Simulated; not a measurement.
# Bands by layer and vacuum level of the (100) face of rock-salt LiF (16-atom slab), part 3 of 3

Wanted: the bands by layer, the work function or ionisation potential, and valence spectra of the (100) face of rock-salt LiF (16-atom slab).

DFT, PBEsol, plane-wave PAW, scalar-relativistic; PAW set soft_1.

So far, gap on the k-mesh (eV): step 2 (relaxation) 6.98.

### 3. Layer-resolved bands, DOS and potential (continued)

Shapes are the site's partial DOS without matrix elements, which overweights lines from ligand s bands. The intensity by emission energy less the core level's binding energy, zero at the valence-band maximum; read off at these points; values in % of the unpolarised maximum:

| emission energy less the core level's binding energy (eV) | F K | F K, E along x | F K, E along y | F K, E along z |
| --- | --- | --- | --- | --- |
| -21.0 | 0.0297 | 0.0296 | 0.0296 | 0.0299 |
| -20.0 | 0.0430 | 0.0424 | 0.0424 | 0.0444 |
| -19.0 | 0.0499 | 0.0490 | 0.0490 | 0.0518 |
| -18.0 | 0.0414 | 0.0412 | 0.0412 | 0.0417 |
| -17.0 | 0.0428 | 0.0429 | 0.0429 | 0.0427 |
| -16.0 | 0.0478 | 0.0480 | 0.0480 | 0.0475 |
| -15.0 | 0.0547 | 0.0549 | 0.0549 | 0.0543 |
| -14.0 | 0.0636 | 0.0639 | 0.0639 | 0.0630 |
| -13.0 | 0.0750 | 0.0754 | 0.0754 | 0.0743 |
| -12.0 | 0.0900 | 0.0904 | 0.0904 | 0.0890 |
| -11.0 | 0.110 | 0.111 | 0.111 | 0.109 |
| -10.0 | 0.138 | 0.139 | 0.139 | 0.136 |
| -9.0 | 0.178 | 0.179 | 0.179 | 0.175 |
| -8.0 | 0.238 | 0.240 | 0.240 | 0.235 |
| -7.0 | 0.338 | 0.341 | 0.341 | 0.333 |
| -6.0 | 0.521 | 0.525 | 0.525 | 0.512 |
| -5.0 | 0.929 | 0.939 | 0.939 | 0.909 |
| -4.0 | 2.47 | 2.51 | 2.51 | 2.39 |
| -3.0 | 21.6 | 21.9 | 21.9 | 21.0 |
| -2.0 | 55.1 | 56.2 | 56.2 | 52.9 |
| -1.0 | 90.1 | 90.9 | 90.9 | 88.6 |
| -0.8 | 98.1 | 97.2 | 97.2 | 99.7 |
| -0.7 | 99.6 | 97.9 | 97.9 | 103 |
| -0.6 | 99.0 | 96.5 | 96.5 | 104 |
| 0.0 | 51.5 | 49.5 | 49.5 | 55.4 |
| 1.0 | 3.44 | 3.42 | 3.42 | 3.48 |

The spectra weight each projected shell by its atomic cross section (Dirac–Hartree–Slater) and angular factor, for unpolarised light with the analyser at 54.7° from the beam. Broadening, on top of any smearing of the DOS itself: a Gaussian of 0.1 eV and a Lorentzian of 0.1 eV plus 0.05 times the binding energy (full widths), Fermi edge at 20 K. Each atom is damped by exp[−depth/(λ cos θ)], θ = 0° from the normal, λ from the universal curve. Curves are cut 10 eV under the photon energy, above any shell that the free atom's threshold puts out of reach, or at the lower edge of the window: 11.2 eV at 21.2 eV, 21.8 eV at 150 eV, 21.8 eV at 250 eV, 21.8 eV at 1486.7 eV and 21.8 eV at 5950 eV. A star in tables and legends marks shells that hold the states left over by the projection (0.7 % of the filled ones), a stand-in for orbitals that the files don't project on. Dipole terms alone, which is rough above 3 keV; no background, satellites or final-state effects.

Share of each shell in the spectrum's area (%), by photon energy:

| shell | 21.2 eV | 150 eV | 250 eV | 1486.7 eV | 5950 eV |
| --- | --- | --- | --- | --- | --- |
| F 2s | 0.0 | 25.7 | 37.5 | 78.1 | 93.2 |
| F 2p | 99.5 | 74.2 | 62.3 | 21.8 | 6.7 |

Cross sections used, in Mb an electron:

| shell | 21.2 eV | 150 eV | 250 eV | 1486.7 eV | 5950 eV |
| --- | --- | --- | --- | --- | --- |
| F 2s | - | 0.17 | 0.074 | 0.0014 | 3.0e-5 |
| F 2p | 2.0 | 0.16 | 0.039 | 1.3e-4 | 6.9e-7 |

Regions along c: top from 19.1 to 26.1 Å, middle from 12.0 to 18.1 Å.

States with weight above 0.08 nearest the zero at (½,0) of the zone, within the window kept, -3.1 to 9.5 eV (levels that the program groups as degenerate share a row):

| E (eV) | weight, total | weight, top | weight, middle |
| --- | --- | --- | --- |
| -2.67 | 2.00 | 0.62 | 0.74 |
| -2.30 | 2.00 | 0.47 | 0.81 |
| -1.90 | 2.00 | 0.43 | 0.73 |
| -1.57 | 2.00 | 0.64 | 0.69 |
| -1.31 | 2.00 | 0.73 | 0.32 |
| -1.17 | 2.00 | 0.34 | 1.02 |
| -1.16 | 2.00 | 0.67 | 0.56 |
| -1.08 | 2.00 | 0.25 | 0.96 |
| -0.98 | 2.00 | 0.09 | 1.46 |
| -0.40 | 2.00 | 0.99 | 0.01 |

States with weight above 0.08 nearest the zero at Γ of the zone, within the window kept, -3.1 to 9.5 eV (levels that the program groups as degenerate share a row):

| E (eV) | weight, total | weight, top | weight, middle |
| --- | --- | --- | --- |
| -1.03 | 2.00 | 0.54 | 0.53 |
| -0.86 | 2.00 | 0.60 | 0.79 |
| -0.65 | 1.00 | 0.31 | 0.36 |
| -0.64 | 2.00 | 0.44 | 0.88 |
| -0.41 | 2.00 | 0.30 | 0.88 |
| -0.35 | 1.00 | 0.37 | 0.15 |
| -0.24 | 2.00 | 0.35 | 1.13 |
| -0.18 | 1.00 | 0.17 | 0.50 |
| -0.12 | 2.00 | 0.89 | 0.13 |
| -0.10 | 2.00 | 0.67 | 0.49 |

States with weight above 0.08 nearest the zero at (0,½) of the zone, within the window kept, -3.1 to 9.5 eV (levels that the program groups as degenerate share a row):

| E (eV) | weight, total | weight, top | weight, middle |
| --- | --- | --- | --- |
| -2.24 | 2.00 | 0.54 | 0.85 |
| -1.90 | 2.00 | 0.66 | 0.49 |
| -1.26 | 2.00 | 0.35 | 0.96 |
| -0.90 | 2.00 | 0.58 | 0.59 |
| -0.56 | 2.00 | 0.50 | 0.83 |
| -0.43 | 2.00 | 0.99 | 0.01 |
| -0.37 | 2.00 | 0.01 | 1.84 |
| -0.36 | 2.00 | 0.00 | 1.19 |
| -0.33 | 2.00 | 0.64 | 0.51 |
| 0.00 | 2.00 | 1.00 | 0.00 |

States with weight above 0.08 nearest the zero at (½,½) of the zone, within the window kept, -3.1 to 9.5 eV (levels that the program groups as degenerate share a row):

| E (eV) | weight, total | weight, top | weight, middle |
| --- | --- | --- | --- |
| -2.24 | 2.00 | 0.54 | 0.85 |
| -1.90 | 2.00 | 0.66 | 0.49 |
| -1.26 | 2.00 | 0.35 | 0.96 |
| -0.90 | 2.00 | 0.58 | 0.59 |
| -0.56 | 2.00 | 0.50 | 0.83 |
| -0.43 | 2.00 | 0.99 | 0.01 |
| -0.37 | 2.00 | 0.01 | 1.84 |
| -0.36 | 2.00 | 0.00 | 1.19 |
| -0.33 | 2.00 | 0.64 | 0.51 |
| 0.00 | 2.00 | 1.00 | 0.00 |

The largest force component on a free atom is 0.003 eV/Å, so the atoms are at rest for these settings too.

### 4. Outcome

* ionisation potential: 7.68 eV
* electron affinity (Kohn–Sham): 0.70 eV
* states held at the top: 0.00 eV at (0,½) (50 % on each face); -0.40 eV at (½,0) (50 % on each face); -0.43 eV at (0,½) (50 % on each face)

**Reading.** The valence top of the (100) face of rock-salt LiF (16-atom slab) lies 7.68 eV below the vacuum and the lowest empty level 0.70 eV. The gap on the path is indirect, from (0,½) to Γ. 3 levels of weight over 0.3 between −3.0 and 3.0 eV at the labelled points keep to the outer layers (over 36 % in the top region, under 6 % in the middle), as surface states do (in so thin a slab a quantum-well level with a node in the middle can look the same); of these the nearest to the zero is at 0.00 eV ((0,½)). At 21.2 eV the valence spectrum has its highest listed peaks within 10.8 eV at 0.4 eV (F 2p) and 2.4 eV (F 2p). At 1486.7 eV the valence spectrum has its highest listed peaks within 13 eV at 0.4 eV (F 2p) and 2.4 eV (F 2p), and the deeper F 2s line at 19.4 eV is higher still. The shell named is the one with most of the intensity, cross sections included, not always the one with most states there. In the main run, from 1486.7 eV towards hard X-rays the F 2s share grows by 15 points, as its cross section falls more slowly with photon energy than those of the shells it gains on. The affinity uses the Kohn–Sham gap, which is too small, so the true affinity is lower and the true ionisation potential usually higher.

Wall times of the underlying runs (PBEsol, LiF, 16 atoms, cutoff 420 eV), all on 4 threads of Arm Neoverse V2, shared host:

| run | k-mesh | wall time |
| --- | --- | --- |
| relaxation of atoms | 10×10×1 | 15 s |
| SCF, states at listed k-points and DOS | 12×12×1 | 13 s |

[Hosts, paths, dates, database ids (printed as entryN), source tags and the programs' standing remarks are cut or masked in the printed files.]

[Maps of the electrostatic potential energy from the program leave out the sawtooth potential of an applied field or a dipole correction, so their vacuum need not be flat; work functions include it.]
